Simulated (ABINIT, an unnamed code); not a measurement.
# RbCl (Pm-3m): G0W0 with ABINIT, start to end, part 3 of 3

How does a plane-wave GW calculation on RbCl (Pm-3m) run from the first input to the gap?

ABINIT 10.8.3.22 (patched build); LDA and many-body steps on it, plane waves. Known limits of the many-body steps: not at the basis limit; no spin-orbit coupling; coarse k mesh.

So far. Step 4 (Empty states on the mesh, 2×2×2 mesh, 117 bands): On this mesh the gap is 4.523 eV. Step 5 (Screening, 2×2×2 mesh, 107 bands, screening to 176.9 eV): Local fields lower ε∞ by 14 %. On a Γ-centred mesh this coarse the value itself is usually too large, while a short band sum pulls it down.

**6. Self-energy, 2×2×2 mesh, 107 bands, screening to 176.9 eV**

The self-energy is evaluated for the states that the input lists, and the levels follow from it, in one-shot runs by the linearised quasiparticle equation.

This step: G0W0 on LDA, plane waves, norm-conserving pseudopotentials.

run.abi reads:

```
acell 3*1.0 Angstrom
rprim 
  3.935970510000 0.000000000000 0.000000000000
  0.000000000000 3.935970510000 0.000000000000
  0.000000000000 0.000000000000 3.935970510000
ntypat 2
znucl 37 17
natom 2
typat 1 2
xred 
  0.000000000000 0.000000000000 0.000000000000
  0.500000000000 0.500000000000 0.500000000000
pp_dirpath "pseudos"
pseudos "Rb.upf, Cl.upf"
ecut 24
ngkpt 2 2 2
nshiftk 1
shiftk 0 0 0
kptopt 1
chksymbreak 0
istwfk *1
occopt 1
irdwfk 1
optdriver 4
nband 107
gwcalctyp 0
ecutsigx 24
symsigma 1
nkptgw 2
kptgw 
  0.5000000000 0.5000000000 0.0000000000
  0.0000000000 0.0000000000 0.0000000000
bdgw 
  6 10
  6 11
ecuteps 6.5
irdscr 1
ppmodel 1
indata_prefix "in"
outdata_prefix "out"
tmpdata_prefix "tmp"
```

Started as:

```sh
> abinit run.abi > log
```

Numbers of over 12 decimals in the logs are rounded to 6 here.

The program printed:

```text
.Version 10.8.3.22 of ABINIT. v10.8.2 released Aug 2026.

 Symmetries : space group Pm -3 m (#221); Bravais cP (primitive cubic)
[... echo of the input left out ...]
== DATASET  1 ==================================================================
-   mpi_nproc: 1, omp_nthreads: -1 (-1 if OMP is not activated)

--- !DatasetInfo
iteration_state: {dtset: 1, }
dimensions: {natom: 2, nkpt: 4, mband: 107, nsppol: 1, nspinor: 1, nspden: 1, mpw: 2360, }
cutoff_energies: {ecut:  24.0, pawecutdg:  -1.0, }
electrons: {nelect:   1.60000000E+01, charge:   0.00000000E+00, occopt:   1.00000000E+00, tsmear:   1.00000000E-02, }

 SIGMA: Calculation of the GW corrections

 Based on a program developped by R.W. Godby, V. Olevano, G. Onida, and L. Reining.
 Incorporated in ABINIT by V. Olevano, G.-M. Rignanese, and M. Torrent.
.Using double precision arithmetic ; gwpc =  8

[... cell and pseudopotentials left out ...]
--------------------------------------------------------------------------------

 ==== K-mesh for the wavefunctions ====
 Number of points in the irreducible wedge :     4
[... list of points left out ...]
 Together with 48 symmetry operations and time-reversal symmetry
 yields     8 points in the full Brillouin Zone.

 ==== Q-mesh for screening function ====
 Number of points in the irreducible wedge :     4
[... list of points left out ...]
 Together with 48 symmetry operations and time-reversal symmetry
 yields     8 points in the full Brillouin Zone.

 vcoul_init : cutoff-mode = AUXILIARY_FUNCTION
 q-points for optical limit:   1
     1)      0.000010    0.000020    0.000030
 setmesh: FFT mesh size selected  =    36x   36x   36
          total number of points  =        46656

 Number of electrons calculated from density =   16.0000; Expected =   16.0000
 average of density, n =  0.038884
 r_s =    1.8311
 omega_plasma =   19.0213 [eV]

 === KS Band Gaps ===
  >>>> For spin  1
   Minimum direct gap =   4.6201 [eV], located at k-point      :   0.0000  0.0000  0.0000
   Fundamental gap    =   4.5235 [eV], Top of valence bands at :   0.5000  0.5000  0.0000
                                       Bottom of conduction at :   0.0000  0.0000  0.0000
 SIGMA fundamental parameters:
 PLASMON POLE MODEL  1
 number of plane-waves for SigmaX                 2325
 number of plane-waves for SigmaC and W            341
 number of plane-waves for wavefunctions          2325
 number of bands                                   107
 number of independent spin polarizations            1
 number of spinorial components                      1
 number of k-points in IBZ                           4
 number of q-points in IBZ                           4
 number of symmetry operations                      48
 number of k-points in BZ                            8
 number of q-points in BZ                            8
 number of frequencies for dSigma/dE                 9
 frequency step for dSigma/dE [eV]                0.25
 number of omega for Sigma on real axis              0
 max omega for Sigma on real axis  [eV]           0.00
 zcut for avoiding poles [eV]                     0.10

 EPSILON^-1 parameters (SCR file):
 dimension of the eps^-1 matrix on file            341
 dimension of the eps^-1 matrix used               341
 number of plane-waves for wavefunctions          2325
 number of bands                                   107
 number of q-points in IBZ                           4
 number of frequencies                               2
 number of real frequencies                          1
 number of imag frequencies                          1

 matrix elements of self-energy operator (all in [eV])

 Perturbative Calculation

--- !SelfEnergy_ee
iteration_state: {dtset: 1, }
kpoint     : [   0.500,    0.500,    0.000, ]
spin       : 1
KS_gap     :    5.838
QP_gap     :    8.819
Delta_QP_KS:    2.981
data: !SigmaeeData |
     Band     E0 <VxcDFT>   SigX SigC(E0)      Z dSigC/dE  Sig(E)    E-E0       E
        6  -1.325 -13.412 -17.767   2.331   0.798  -0.254 -15.026  -1.615  -2.939
        7  -1.325 -13.412 -17.767   2.331   0.798  -0.254 -15.026  -1.615  -2.939
        8  -0.461 -14.135 -18.527   2.367   0.797  -0.255 -15.749  -1.613  -2.074
        9   5.377  -8.187  -3.322  -3.266   0.856  -0.169  -6.819   1.368   6.745
       10   6.177  -8.822  -3.834  -3.279   0.853  -0.172  -7.364   1.458   7.636

--- !SelfEnergy_ee
iteration_state: {dtset: 1, }
kpoint     : [   0.000,    0.000,    0.000, ]
spin       : 1
KS_gap     :    4.620
QP_gap     :    7.476
Delta_QP_KS:    2.856
data: !SigmaeeData |
     Band     E0 <VxcDFT>   SigX SigC(E0)      Z dSigC/dE  Sig(E)    E-E0       E
        6  -0.557 -14.071 -18.435   2.348   0.797  -0.254 -15.678  -1.607  -2.164
        7  -0.557 -14.071 -18.435   2.348   0.797  -0.254 -15.678  -1.607  -2.164
        8  -0.557 -14.071 -18.435   2.348   0.797  -0.254 -15.678  -1.607  -2.164
        9   4.063  -8.425  -3.597  -3.364   0.853  -0.172  -7.176   1.249   5.312
       10   5.467  -8.181  -3.334  -3.205   0.856  -0.168  -6.775   1.406   6.873
       11   5.467  -8.181  -3.334  -3.205   0.856  -0.168  -6.775   1.406   6.873

== END DATASET(S) ==============================================================
================================================================================

 -outvars: echo values of variables after computation  --------
           etotal      0.0000000000E+00
            nband         107
             nkpt           4
          spgroup         221
 [... the other variables as echoed above ...]

 Calculation completed.
```

This step gave:

```yaml
g0w0_gap_on_the_points_computed: 7.386 eV
starting_gap_on_the_mesh: 4.523 eV
k_of_the_valence_top: 0.5, 0.5, 0
k_of_the_conduction_bottom: 0, 0, 0
z_at_the_valence_top: 0.797
z_at_the_conduction_bottom: 0.853
least_direct_g0w0_gap_on_the_computed_points: 7.476 eV
```

The gap on the mesh goes from 4.52 eV to 7.39 eV, a correction of +2.86 eV.

Limits: finite bands, cutoff and mesh; no spin-orbit coupling; coarse k mesh. v1 is the top filled band, c1 the lowest empty one. The levels before and after the correction (eV, zero at the valence-band top of each column):

```csv
,conduction bottom,valence top
Kohn-Sham,4.52,0.00
G0W0,7.39,0.00
```

```csv
,level,energy (eV)
Kohn-Sham,(0.5 0.5 0) v3-v2,-0.864
Kohn-Sham,(0.5 0.5 0) v1,0.000
Kohn-Sham,(0.5 0.5 0) c1,5.837
Kohn-Sham,(0.5 0.5 0) c2,6.638
Kohn-Sham,Γ v3-v1,-0.097
Kohn-Sham,Γ c1,4.523
Kohn-Sham,Γ c2-c3,5.927
G0W0,(0.5 0.5 0) v3-v2,-0.865
G0W0,(0.5 0.5 0) v1,0.000
G0W0,(0.5 0.5 0) c1,8.819
G0W0,(0.5 0.5 0) c2,9.710
G0W0,Γ v3-v1,-0.090
G0W0,Γ c1,7.386
G0W0,Γ c2-c3,8.947
```

**8. Results**

```yaml
lda_gap: 4.52 eV, indirect
g0w0_gap_on_the_mesh: 7.39 eV
gw_settings: 2×2×2 mesh, 107 bands, screening to 176.9 eV, Godby-Needs plasmon pole
known_limits: not at the basis limit; no spin-orbit coupling; coarse k mesh
```

G0W0 moves the gap on the mesh from 4.52 eV to 7.39 eV (+2.86 eV), with Z of 0.80 and 0.85 at the edges. Local fields lower the RPA ε∞ on this mesh from 3.58 to 3.09; a Γ-centred mesh this coarse tends to raise both, most where the direct gap is narrow, while a short band sum lowers them. Only 2 of the mesh's irreducible points were corrected, so a valley elsewhere could overtake. Bands and cutoff are finite, so the gap is not at the basis limit. The miss can reach some tenths of an eV and take either sign; the mesh is an error of its own. In the G0W0 run levels were corrected at 2 k points alone, so a gap called «on the mesh» is the least over those, and an edge elsewhere would be missed. The 2×2×2 mesh is coarse for this cell, which bears on the long-range parts of exchange and screening. The many-body steps are scalar-relativistic: spin-orbit coupling is not in them.

[Paths, hosts, dates, memory and timing lines, banners, echoed tables and standing remarks are left out of the program output.]

[Logs are printed without paths, hosts, clocks, repeated set-up lines and the standing remarks that a program may print on its own settings, such as how far it seeks lower states.]

[Runs of the session that timed out or met a known fault of the program may be left out.]

[Hosts, paths, dates, database ids (printed as entryN), source tags and the programs' standing remarks are cut or masked in the printed files.]

[G0W0 gaps are taken among the corrected bands and points alone; a level outside them can change the order at an edge.]

[Where the unnamed code stands beside ABINIT at settings called matched, ABINIT's density can come from a denser mesh and the files from another edition; pairs whose starting gaps differed by over 0.03 eV were left out, so agreement reads better than it is.]
